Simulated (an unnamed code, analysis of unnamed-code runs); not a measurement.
# Preparing Li3VO4 (Pmn2_1) as a host crystal

Before any defect goes in: Li3VO4 (Pmn2_1) at rest, and how it screens a charge.

Program: the unnamed code. Level of theory: plane-wave PAW DFT, LDA; relaxation of the host's cell and atoms, in the first sound run; inputs show where later runs differ. Results are calculated unless marked as measured.

This is a report of a sequence of runs, with most program output left out.

**1. Starting point**

Symmetry: Pmn2_1, No. 31, orthorhombic system. The conventional cell has a = 6.281 Å, b = 5.415 Å, c = 4.915 Å, α = 90.00°, β = 90.00°, γ = 90.00°. Nearest to Li lie 4 O at 1.94 to 1.97 Å. Nearest to Li lie 4 O at 1.96 to 1.98 Å. V has 4 O at 1.72 to 1.73 Å nearest. Nearest to O lie 1 V at 1.73 Å and 3 Li at 1.95 to 1.97 Å. Nearest to O lie 1 V at 1.72 Å and 3 Li at 1.94 to 1.96 Å. O has 1 V at 1.72 Å and 3 Li at 1.95 to 1.98 Å nearest. Farther neighbours and most contacts between anions are not listed.

**2. Host cell relaxation**

Lattice and positions are set free, within the symmetry that the program keeps.

Contents of cell/input.yaml:

```yaml
crystal:
  lattice:
    - [6.2807193, 0.0, 0.0]
    - [0.0, 5.4150442, 0.0]
    - [0.0, 0.0, 4.9145493]
  atoms:
    - { symbol: Li, position: [0.24705874, 0.66752214, 0.00990772] }
    - { symbol: Li, position: [0.25294126, 0.33247786, 0.50990772] }
    - { symbol: Li, position: [0.74705874, 0.33247786, 0.50990772] }
    - { symbol: Li, position: [0.75294126, 0.66752214, 0.00990772] }
    - { symbol: Li, position: [0.5, 0.16595634, 0.01162805] }
    - { symbol: Li, position: [0.0, 0.83404366, 0.51162805] }
    - { symbol: V, position: [0.0, 0.16940659, 0.00100965] }
    - { symbol: V, position: [0.5, 0.83059341, 0.50100965] }
    - { symbol: O, position: [0.22611911, 0.32017693, 0.11110106] }
    - { symbol: O, position: [0.0, 0.17236774, 0.6513642] }
    - { symbol: O, position: [0.77388089, 0.32017693, 0.11110106] }
    - { symbol: O, position: [0.27388089, 0.67982307, 0.61110106] }
    - { symbol: O, position: [0.72611911, 0.67982307, 0.61110106] }
    - { symbol: O, position: [0.5, 0.13306736, 0.60977654] }
    - { symbol: O, position: [0.0, 0.86693264, 0.10977654] }
    - { symbol: O, position: [0.5, 0.82763226, 0.1513642] }
basis:
  ecutwfc: 420
  xc_grid: 2
hamiltonian:
  xc: lda
kpoints:
  mp_grid: { grid: [5, 5, 6] }
scf:
  occupations: { method: fixed }
  max_iter: 100
relax:
  f_tol: 0.005
  max_steps: 60
  cell: {}
output:
  forces: true
  stress: true
checkpoint:
  write: "../cell.run"
  compress: false
  write_wavefunctions: false
  write_every: 100000
```

Run with:

```sh
$ dft run input.yaml --threads 12 --pin off --max-ram 56524MiB --backend cuda --events-out ev --progress --plain --runs-dir out
```

Wall time 5.8 s (1 × NVIDIA GB200 with 12 threads of Arm Neoverse V2, shared host); peak memory 1.2 GiB; 22 s of CPU time.

The steps of the relaxation:

```tsv
step	energy less that of the first step (eV)	largest force component (eV/Å)	pressure (GPa)	volume (Å³)
1	0.0000	0.5693	-5.52	167.15
2	-0.1113	0.1788	-2.54	163.47
3	-0.1606	0.0266	0.17	159.30
4	-0.1601	0.0052	0.01	159.42
5	-0.1602	0.0016	0.00	159.40
6	-0.1293	0.0016	-0.33	159.40
7	-0.1334	0.0042	-0.02	158.75
8	-0.1301	0.0044	-0.04	158.75
```

The log counts 2 steps on a newly chosen plane-wave basis, not all of them marked here; energy and pressure can jump at such steps.

```tsv
conventional cell, symmetrised	before	after	change
a (Å)	6.281	6.188	-1.5 %
b (Å)	5.415	5.328	-1.6 %
c (Å)	4.915	4.815	-2.0 %
volume (Å³/atom)	10.45	9.92	-5.0 %
```

The atoms that moved most (Å, as changes of fractional coordinates times the final cell):

```tsv
atom	dx	dy	dz	length
Li6	0.000	-0.018	-0.002	0.018
Li5	0.000	0.018	-0.002	0.018
O10	0.000	-0.006	-0.013	0.014
O16	0.000	0.006	-0.013	0.014
O14	0.000	0.012	0.001	0.012
O15	0.000	-0.012	0.001	0.012
O12	-0.006	-0.003	0.001	0.007
O9	0.006	0.003	0.001	0.007
```

Numbers from this step:

- pressure: -0.03931 GPa

The relaxation ends with a largest force component of 0.0044 eV/Å and a pressure of -0.04 GPa.

**3. Dielectric tensors of the host**

The response to a uniform electric field gives the electronic dielectric tensor.

This step: plane-wave PAW DFPT, PBEsol; dielectric tensors, Born charges and zone-centre modes of the host (unnamed code).

Contents of eps/input.yaml:

```yaml
crystal:
  lattice:
    - [6.1884975682, 0.0, 0.0]
    - [0.0, 5.3281037854, 0.0]
    - [0.0, 0.0, 4.8145771048]
  atoms:
    - { symbol: Li, position: [0.2474249587, 0.6671770505, 0.0108649584] }
    - { symbol: Li, position: [0.2525750413, 0.3328229495, 0.5108649584] }
    - { symbol: Li, position: [0.7474249587, 0.3328229495, 0.5108649584] }
    - { symbol: Li, position: [0.7525750413, 0.6671770505, 0.0108649584] }
    - { symbol: Li, position: [0.5, 0.1693582874, 0.0112902956] }
    - { symbol: Li, position: [0.0, 0.8306417126, 0.5112902956] }
    - { symbol: V, position: [0.0, 0.168932656, 0.0014975186] }
    - { symbol: V, position: [0.5, 0.831067344, 0.5014975186] }
    - { symbol: O, position: [0.2270664547, 0.3207498953, 0.1112662307] }
    - { symbol: O, position: [0.0, 0.1712201907, 0.6487196309] }
    - { symbol: O, position: [0.7729335453, 0.3207498953, 0.1112662307] }
    - { symbol: O, position: [0.2729335453, 0.6792501047, 0.6112662307] }
    - { symbol: O, position: [0.7270664547, 0.6792501047, 0.6112662307] }
    - { symbol: O, position: [0.5, 0.1352886477, 0.6100261764] }
    - { symbol: O, position: [0.0, 0.8647113523, 0.1100261764] }
    - { symbol: O, position: [0.5, 0.8287798093, 0.1487196309] }
basis:
  ecutwfc: 420
hamiltonian:
  xc: pbesol
kpoints:
  mp_grid: { grid: [4, 5, 5] }
scf:
  occupations: { method: fixed }
  max_iter: 100
phonons:
  method: dfpt
  dielectric: true
  rigid_motions: translations
```

Wall time 15 s (1 × NVIDIA GB200 with 12 threads); peak memory 3.9 GiB.

Electronic dielectric tensor:

```
3.32 0.00 0.00
0.00 3.19 0.00
0.00 0.00 3.41
```

Static dielectric tensor:

```
6.21 0.00 0.00
0.00 5.90 0.00
0.00 0.00 7.18
```

The principal values of the electronic dielectric tensor are 3.19, 3.32 and 3.41. The principal values of the static dielectric tensor are 5.90, 6.21 and 7.18.

**4. Primitive cell on a dense mesh**

A dense mesh gives the host's converged energy, against which the supercell's sampling is tested.

This step: plane-wave PAW DFT, LDA; single point of the host's primitive cell on a dense mesh (unnamed code).

dense/input.yaml, as its differences from eps/input.yaml of step 3:

```diff
@@ -24,12 +24,9 @@
   ecutwfc: 420
+  xc_grid: 2
 hamiltonian:
-  xc: pbesol
+  xc: lda
 kpoints:
-  mp_grid: { grid: [4, 5, 5] }
+  mp_grid: { grid: [5, 5, 6] }
 scf:
-  occupations: { method: fixed }
-  max_iter: 100
-phonons:
-  method: dfpt
-  dielectric: true
-  rigid_motions: translations
+  occupations: { method: fermi_dirac, width: 0.01 }
+  max_iter: 80
```

Elapsed: 1.6 s, on 1 × NVIDIA GB200 with 12 threads; peak memory 1.1 GiB; 3.6 s of CPU time.

**5. Self-consistent run**

This step: plane-wave PAW DFT, LDA; single point of the defect-free supercell, a test of its k-points (unnamed code).

System of this step: Li3VO4 (Pmn2_1). The cell holds 256 atoms: 96 Li, 32 V and 128 O. Its edges and angles: a = 14.362 Å, b = 15.682 Å, c = 16.332 Å, α = 53.3°, β = 61.0°, γ = 65.7°.

Contents of pristine.sampling/input.yaml:

```yaml
crystal:
  lattice:
    - [0.0, 10.6562075708, 9.6291542096]
    - [12.3769951364, 0.0, 9.6291542096]
    - [12.3769951364, 10.6562075708, 0.0]
  atoms:
    - { symbol: Li, position: [0.1076542626, 0.3977782166, 0.2259342627] }
    - { symbol: Li, position: [0.3576542626, 0.1477782166, 0.4759342627] }
    - { symbol: Li, position: [0.1477782166, 0.1076542626, 0.018633258] }
    - { symbol: Li, position: [0.3977782166, 0.3576542626, 0.268633258] }
    - { symbol: Li, position: [0.0240657373, 0.231366742, 0.1423457374] }
    - { symbol: Li, position: [0.2740657373, 0.481366742, 0.3923457374] }
    - { symbol: Li, position: [0.231366742, 0.2740657373, 0.1022217834] }
    - { symbol: Li, position: [0.481366742, 0.0240657373, 0.3522217834] }
    - { symbol: Li, position: [0.1701621458, 0.335483002, 0.414516998] }
    - { symbol: Li, position: [0.4201621458, 0.0854830021, 0.164516998] }
    - { symbol: Li, position: [0.0854830021, 0.1701621458, 0.3298378542] }
    - { symbol: Li, position: [0.335483002, 0.4201621458, 0.0798378543] }
    - { symbol: V, position: [0.0426075436, 0.4581412156, 0.0418587844] }
    - { symbol: V, position: [0.2926075436, 0.2081412156, 0.2918587844] }
    - { symbol: V, position: [0.2081412156, 0.0426075436, 0.2073924564] }
    - { symbol: V, position: [0.4581412156, 0.2926075436, 0.4573924564] }
    - { symbol: O, position: [0.0512374178, 0.0043956976, 0.1091375298] }
    - { symbol: O, position: [0.3012374178, 0.2543956976, 0.3591375298] }
    - { symbol: O, position: [0.2049849554, 0.11937486, 0.38062514] }
    - { symbol: O, position: [0.4549849554, 0.36937486, 0.13062514] }
    - { symbol: O, position: [0.1647706452, 0.3908624702, 0.4956043024] }
    - { symbol: O, position: [0.4147706452, 0.1408624702, 0.2456043024] }
    - { symbol: O, position: [0.0043956976, 0.3012374178, 0.3352293548] }
    - { symbol: O, position: [0.2543956976, 0.0512374178, 0.0852293548] }
    - { symbol: O, position: [0.1408624702, 0.1647706452, 0.1987625822] }
    - { symbol: O, position: [0.3908624702, 0.4147706452, 0.4487625822] }
    - { symbol: O, position: [0.061328706, 0.2436843822, 0.0063156178] }
    - { symbol: O, position: [0.311328706, 0.4936843822, 0.2563156178] }
    - { symbol: O, position: [0.2436843822, 0.311328706, 0.188671294] }
    - { symbol: O, position: [0.4936843822, 0.061328706, 0.438671294] }
[... 220 atom lines left out ...]
    - { symbol: O, position: [0.561328706, 0.7436843822, 0.5063156178] }
    - { symbol: O, position: [0.8113287061, 0.9936843822, 0.7563156178] }
    - { symbol: O, position: [0.7436843822, 0.8113287061, 0.688671294] }
    - { symbol: O, position: [0.9936843822, 0.561328706, 0.938671294] }
    - { symbol: O, position: [0.61937486, 0.9549849554, 0.7950150446] }
    - { symbol: O, position: [0.86937486, 0.7049849554, 0.5450150446] }
basis:
  ecutwfc: 420
  xc_grid: 2
hamiltonian:
  xc: lda
kpoints:
  mp_grid: { grid: [1, 1, 1] }
scf:
  occupations: { method: fermi_dirac, width: 0.01 }
  max_iter: 80
```

Run time: 3 s. Hardware: 1 × NVIDIA GB200 with 12 threads; peak memory 1.5 GiB; 4.8 s of CPU time.

This step gave:

```
energy over dense mesh : 1.11e-4 eV/atom
```

**6. Defect free supercell relaxed from its symmetric sites**

This cell, the one that will hold the defects, is built from the relaxed host. Its coarser k-points can move the atoms a little, so it is relaxed from the symmetric sites, as the reference for the test of stability.

This step: plane-wave PAW DFT, LDA; relaxation of the defect-free supercell from its symmetric sites (unnamed code).

pristine.symmetric/input.yaml, as its differences from pristine.sampling/input.yaml of step 5:

```diff
@@ -53 +53,12 @@
   max_iter: 80
+output:
+  forces: true
+relax:
+  f_tol: 0.01
+  max_steps: 60
+  escape_saddle: false
+checkpoint:
+  write: "../pristine.symmetric.run"
+  compress: false
+  write_wavefunctions: false
+  write_every: 100000
```

It took 4.2 s on 1 × NVIDIA GB200 with 12 threads; peak memory 1.6 GiB; 7.6 s of CPU time.

No atom moved by 0.005 Å in the relaxation.

**7. Defect free supercell relaxed from displaced atoms**

This step: plane-wave PAW DFT, LDA; relaxation of the defect-free supercell from random displacements, a test of the host's stability (unnamed code).

pristine.rattled/input.yaml, as its differences from pristine.symmetric/input.yaml of step 6:

```diff
@@ -57,6 +57,6 @@
   f_tol: 0.01
-  max_steps: 60
-  escape_saddle: false
+  max_steps: 120
+  random_displacement: { amplitude: 0.08, seed: 57 }
 checkpoint:
-  write: "../pristine.symmetric.run"
+  write: "../pristine.rattled.run"
   compress: false
```

The job ended after 10 s (1 × NVIDIA GB200 with 12 threads; peak memory 1.7 GiB).

Relaxation path:

```tsv
step	energy less that of the first step (eV)	largest force component (eV/Å)
1	0.0000	7.2709
2	-10.7454	3.2832
3	-15.3007	0.0916
4	-15.3239	0.0096
5	-15.3239	0.0096
```

The relaxation ends 60 meV an atom lower than the displaced start, with a largest force component of 0.0096 eV/Å.

**8. What came out**

| Property | Result |
| --- | --- |
| primitive cell vectors, lengths | 6.188, 5.328, 4.815 Å |
| electronic dielectric constant | principal values (3.19, 3.32, 3.41) |
| static dielectric constant | principal values (5.90, 6.21, 7.18) |
| gap on the k-mesh of the response run (PBEsol) | 4.17 eV |
| supercell relaxed in its symmetry less the displaced and relaxed one | 0.000 eV |
| energy an atom at the zone centre alone less that on the dense mesh | 0.000 eV |

In words: Step 7: The energy fell by 15.324 eV from the randomly displaced start; the atoms end within 0.005 Å of the sites as typed, once the mean shift is taken out. The displaced cell ends within 0.01 eV of the symmetric one relaxed in its symmetry, so no lower structure shows in this supercell. The k-mesh can miss the band edges, so this gap is an upper bound at this level. All at zero temperature.

[Logs are printed without paths, hosts, clocks, repeated set-up lines and the standing remarks that a program may print on its own settings, such as how far it seeks lower states.]

[Hosts, paths, dates, database ids (printed as entryN), source tags and the programs' standing remarks are cut or masked in the printed files.]

[Runs of the host that timed out are not shown.]

[For some hosts the program warned that the k-mesh of the response run may be too coarse for force constants and the static dielectric constant; such warnings are not always shown.]
